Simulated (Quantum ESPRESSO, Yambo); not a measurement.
# A GW chain in Yambo: HfS2 (P-3m1), part 2 of 3

How does a plane-wave GW calculation on HfS2 (P-3m1) run from the first input to the gap?

Quantum ESPRESSO 7.5 and Yambo 5.3.0; PBE and many-body steps on it, plane waves. Known limits of the many-body steps: not at the basis limit; no spin-orbit coupling.

So far. Step 2 (Ground state): The gap is indirect, with the least direct gap 0.76 eV higher. Step 3 (Bands along the symmetry lines): The gap is 1.202 eV, −0.037 eV from the run before at this level.

## Step 4: Empty states on the mesh, 6×6×4 mesh, 301 bands

Level of this step: DFT, PBE, plane waves, norm-conserving pseudopotentials (Quantum ESPRESSO).

The sums over transitions need many empty states on a uniform mesh; this step solves for them.

Input file pw.in:

```
&control
  calculation = 'nscf'
  prefix = 'x'
  outdir = 'o'
  pseudo_dir = 'pseudo'
/
&system
  ibrav = 0
  nat = 3
  ntyp = 2
  ecutwfc = 50.0
  nbnd = 301
  force_symmorphic = .true.
/
&electrons
  conv_thr = 1e-9
  electron_maxstep = 80
  diago_full_acc = .true.
  diago_thr_init = 5e-6
/
ATOMIC_SPECIES
  Hf 178.49 Hf.upf
  S 32.06 S.upf
CELL_PARAMETERS angstrom
  3.6396641800 0.0000000000 0.0000000000
  -1.8198320900 3.1520416411 0.0000000000
  0.0000000000 0.0000000000 6.0555624700
ATOMIC_POSITIONS crystal
  Hf 0.0000000000 0.0000000000 0.0000000000
  S 0.6666666667 0.3333333333 0.7639520500
  S 0.3333333333 0.6666666667 0.2360479500
K_POINTS automatic
  6 6 4 0 0 0
```

The run is started by

```
> OMP_NUM_THREADS=1 mpirun -n 4 pw.x -nk 4 -in pw.in > pw.out
```

Output:

```text
[banner, memory and clock lines left out]
Program PWSCF v.7.5 starts

     Atomic positions and unit cell read from directory:
     o/x.save/

     Message from routine setup:
     using ibrav=0 with symmetry is DISCOURAGED, use correct ibrav instead

     G-vector sticks info

     bravais-lattice index     =            0
     lattice parameter (alat)  =       6.8780  a.u.
     unit-cell volume          =     468.8181 (a.u.)^3
     number of atoms/cell      =            3
     number of atomic types    =            2
     number of electrons       =        24.00
     number of Kohn-Sham states=          301
     kinetic-energy cutoff     =      50.0000  Ry
     charge density cutoff     =     200.0000  Ry
     Exchange-correlation= PBE
                           (   1   4   3   4   0   0   0)

     celldm(1)=   6.877968  celldm(2)=   0.000000  celldm(3)=   0.000000
     celldm(4)=   0.000000  celldm(5)=   0.000000  celldm(6)=   0.000000

     crystal axes: (cart. coord. in units of alat)
               a(1) = (   1.000000   0.000000   0.000000 )
               a(2) = (  -0.500000   0.866025   0.000000 )
               a(3) = (   0.000000   0.000000   1.663770 )

     reciprocal axes: (cart. coord. in units 2 pi/alat)
               b(1) = (  1.000000  0.577350 -0.000000 )
               b(2) = (  0.000000  1.154701  0.000000 )
               b(3) = (  0.000000 -0.000000  0.601045 )
     Pseudo is Norm-conserving + core correction, Zval = 12.0
     Generated using ONCVPSP code by D. R. Hamann
     Using radial grid of 1656 points,  8 beta functions with:
     Pseudo is Norm-conserving + core correction, Zval =  6.0
     Generated using ONCVPSP code by D. R. Hamann
     Using radial grid of 1146 points,  6 beta functions with:
     Hf               12.00   178.49000     Hf( 1.00)
     S                 6.00    32.06000     S ( 1.00)

     12 Sym. Ops., with inversion, found

   Cartesian axes

     site n.     atom                  positions (alat units)
         1        Hf     tau(   1) = (   0.0000000   0.0000000   0.0000000  )
         2        S      tau(   2) = (   0.5000000   0.2886751   1.2710402  )
         3        S      tau(   3) = (  -0.0000000   0.5773503   0.3927294  )

     number of k points=    24
                       cart. coord. in units 2pi/alat
        k(    1) = (   0.0000000   0.0000000   0.0000000), wk =   0.0138889
        k(    2) = (   0.0000000   0.0000000   0.1502612), wk =   0.0277778
        k(    3) = (   0.0000000   0.0000000  -0.3005224), wk =   0.0138889
[...]
[... 12 further rows ...]
        k(   23) = (   0.0000000   0.3849002  -0.1502612), wk =   0.0833333
        k(   24) = (  -0.1666667   0.4811252  -0.1502612), wk =   0.1666667

     Dense  grid:    22371 G-vectors     FFT dimensions: (  32,  32,  54)

     The potential is recalculated from file :
     o/x.save/charge-density

     Starting wfcs are   18 randomized atomic wfcs +  283 random wfcs

     Band Structure Calculation

     End of band structure calculation

          k = 0.0000 0.0000 0.0000 (  2791 PWs)   bands (ev):

   -55.2840 -23.9296 -23.8187 -23.8187  -6.2681  -4.6136   2.1850   3.9710
     3.9710   6.6579   6.6814   6.6814   8.7619   8.7619   9.4435  12.2474
    12.3065  12.3065  12.6174  16.3079  16.3079  18.3911  19.7067  20.8493
[...]
[... 26 further rows ...]
[...]
144.2249 144.2249 144.3006 144.3006 145.6952

          k = 0.0000 0.0000 0.1503 (  2816 PWs)   bands (ev):

[...]
[... 26 further rows ...]
[...]
144.3990 144.3990 144.9517 145.3864 145.8705

          k = 0.0000 0.0000-0.3005 (  2822 PWs)   bands (ev):

[...]
53.8029  53.9183  53.9183  54.6198  54.6198  54.8038  55.2648  56.1908
     [... 26 further rows ...]
   140.3787 140.3787 140.9288 140.9288 141.0479 141.0479 142.0399 142.3335
   142.3335 143.3650 144.3700 145.5479 145.5479

          k = 0.0000 0.1925 0.0000 (  2783 PWs)   bands (ev):

     [... further k-points ...]

     highest occupied, lowest unoccupied level (ev):     6.6814    7.9204

     XML data file, pseudopotentials, collected wavefunctions
```

Elapsed: 63 s, on 4 MPI ranks of Arm Neoverse V2, shared host; peak memory 0.52 GiB.

Numbers from this step:

* gap: 1.239 eV
* k of the valence top: 0, 0, 0
* k of the conduction bottom: 0, -0.5, -0.5
* least direct gap: 1.999 eV
* k points computed: 24
* lowest point of the top converged band, above the valence top: 138.2360 eV

On this mesh the gap is 1.239 eV.

## Step 5: Conversion and set-up

This step: Yambo 5.3.0; conversion and set-up on PBE, plane waves, norm-conserving pseudopotentials.

The states are converted to the many-body program's format and the q mesh is built.

The run is started by

```
> (cd o/x.save; p2y > p2y.log; mv SAVE ../..); yambo > setup.log
```

Output:

```text
 Yambo, version 5.3.0

 [02] CORE Variables Setup
 =========================

  [02.01] Unit cells
  ==================

  Cell kind             :  HCP
  Atoms in the cell     :  Hf  S
  number of Hf atoms    :  1
  number of S  atoms    :  2

  List of atomic masses
  Mass of Hf    :  178.4900
  Mass of S     :  32.06000

  List of atomic coordinates    : [cc]
  Hf1       :  0.000000  0.000000  0.000000  order 1
  S1       :  3.438984  1.985498  8.742174  order 2
  S2       : -0.34390E-09   3.9710       2.7012      order 3

  Alat factors          :   6.87797   5.95650  11.44335 [a.u.]
  Direct lattice volume :  468.8181 [a.u.]
  Direct lattice vectors:  A[ 1 ]  A[ 2 ]  A[ 3 ]
   A[ 1 ]:  1.000000  0.000000  0.000000  [iru]
   6.877968  0.000000  0.000000  [cc]
   A[ 2 ]: -0.500000  1.000000  0.000000  [iru]
  -3.438984  5.956495  0.000000  [cc]
   A[ 3 ]:  0.000000  0.000000  1.000000  [iru]
    0.00000   0.00000  11.44335  [cc]

  Recip. lattice volume :  0.529097 [a.u.]
  Recip. lattice vectors:  B[ 1 ]  B[ 2 ]  B[ 3 ]
   B[ 1 ]:  1.000000  0.500000  0.000000  [iku]
   0.913523  0.527423 -0.000000  [cc]
   B[ 2 ]:  0.000000  1.000000  0.000000  [iku]
   0.000000  1.054846  0.000000  [cc]
   B[ 3 ]:  0.000000  0.000000  1.000000  [iku]
   0.000000 -0.000000  0.549068  [cc]

  [02.02] Symmetries
  ==================

  Inversion symmetry    : yes
  Spatial inversion     : yes
  Inversion index       :   7
  K-space Time-reversal : no
  Magnetic symmetries   : no
  Group table correct   : yes
  Symmetries units      :  [cc]

   [S  1]:   1.0000       0.0000       0.0000     -0.12294E-16   1.0000       0.0000       0.0000       0.0000       1.0000
   [S  2]:   1.0000       0.0000       0.0000     -0.12294E-16  -1.0000       0.0000       0.0000       0.0000      -1.0000
   [S  3]: -0.500000  0.866025  0.000000 -0.866025 -0.500000  0.000000  0.000000  0.000000  1.000000
[...]
[S 11]:  0.500000  0.866025  0.000000  0.866025 -0.500000  0.000000  0.000000  0.000000  1.000000
   [S 12]:  0.500000 -0.866025  0.000000 -0.866025 -0.500000  0.000000  0.000000  0.000000  1.000000

  [02.03] Reciprocal space
  ========================

  nG shells         :  1116
  nG charge         :  22371
  nG WFs            :   3661
  nC WFs            :  2822
  G-vecs. in first 80 shells:  [ Number ]
     1    3    9   11   23   35   37   43   55
    67   73   85   97   99  111  123  135  147
   149  161  185  197  209  233  245  251  263
[...]
929   953   965   967   991  1003  1027  1039
  ...
  Shell energy in first 80 shells:  [ mHa ]
[...]
9321.02      9504.55      9611.57      9644.36      9647.24      10203.6      10258.2      10433.7      10444.7
    10570.7      10721.4      11001.0      11173.6      11280.6      11313.4      11316.3      11683.4      11834.1
[...]
K [14]         [rlu]:  0.166667  0.166667  0.250000
         WF components:  2797
  [... 9 further k-points ...]
  K [24]         [rlu]: -0.166667  0.500000 -0.250000
         WF components:  2803

  [02.05] Energies & Occupations
  ==============================

  [X] === General ===
  [X] Electronic Temperature                        :  0.000000  0.000000 [eV K]
  [X] Bosonic    Temperature                        :  0.000000  0.000000 [eV K]
  [X] Finite Temperature mode                       : no
  [X] El. density                                   :  0.34546E+24 [cm-3]
  [X] Fermi Level                                   :  6.681396 [eV]

  [X] === Gaps and Widths ===
  [X] Conduction Band Min                           :  1.239024 [eV]
  [X] Valence Band Max                              :  0.000000 [eV]
  [X] Filled Bands                                  :  12
  [X] Empty Bands                                   :   13  301
  [X] Direct Gap                                    :  1.999209 [eV]
  [X] Direct Gap localized at k                     :   4
  [X] Indirect Gap                                  :  1.239024 [eV]
  [X] Indirect Gap between kpts                     :   1  12
  [X] Last valence band width                       :  1.771871 [eV]
  [X] 1st conduction band width                     :  1.603841 [eV]

  E @ K [ 1]:  [eV]
  -61.96541 -30.61100 -30.50009 -30.50009 -12.94947 -11.29495  -4.49639  -2.71041
[...]
occ @ K [ 1]
[...]
E @ K [ 2]:  [eV]
[...]
occ @ K [ 2]
[...]
E @ K [ 3]:  [eV]
[...]
occ @ K [ 3]
[...]
E @ K [ 8]:  [eV]
[...]
occ @ K [ 8]
[...]
E @ K [ 9]:  [eV]
[...]
occ @ K [ 9]
[...]
E @ K [10]:  [eV]
[...]
occ @ K [10]
[...]
E @ K [11]:  [eV]
[...]
occ @ K [11]
[...]
E @ K [12]:  [eV]
[...]
occ @ K [12]
[...]
E @ K [13]:  [eV]
[...]
occ @ K [13]
[...]
E @ K [14]:  [eV]
[...]
occ @ K [14]
[...]
[... 9 further k-points ...]
  E @ K [24]:  [eV]
[...]
occ @ K [24]
[...]
2.000000  2.000000  2.000000  2.000000  0.000000  0.000000  0.000000  0.000000
   0.000000  0.000000  0.000000  0.000000  0.000000  0.000000  0.000000  0.000000

 [03] Transferred momenta grid and indexing
 ==========================================

 IBZ Q-points                                      :  24
 BZ  Q-points                                      :  144

 K/Q-points units:
 rlu = crystal or reduced units; cc = cartesian coordinates; iku = interal k-units

 Q [ 1]         [rlu]:  0.000000  0.000000  0.000000
 Q [ 2]         [rlu]:  0.000000  0.000000  0.250000
 Q [ 3]         [rlu]:  0.000000  0.000000 -0.500000
[...]
Q [ 8]         [rlu]: -0.47318E-17  0.33333      0.25000
 Q [ 9]         [rlu]: -0.47318E-17  0.33333     -0.50000
 Q [10]         [rlu]:  0.70977E-17 -0.50000       0.0000
     [... 12 further rows ...]
 Q [23]         [rlu]: -0.47318E-17  0.33333     -0.25000
 Q [24]         [rlu]: -0.166667  0.500000 -0.250000

  [03.01] X indexes
  =================

   [03.01.01] Sigma indexes
   ========================

 [06] Game Over & Game summary
```

(Part 2 of 3 ends here.)

[Paths, hosts, dates, memory and timing lines, banners, echoed tables and standing remarks are left out of the program output.]

[Logs are printed without paths, hosts, clocks, repeated set-up lines and the standing remarks that a program may print on its own settings, such as how far it seeks lower states.]

[Runs of the session that timed out or met a known fault of the program may be left out.]

[Hosts, paths, dates, database ids (printed as entryN), source tags and the programs' standing remarks are cut or masked in the printed files.]
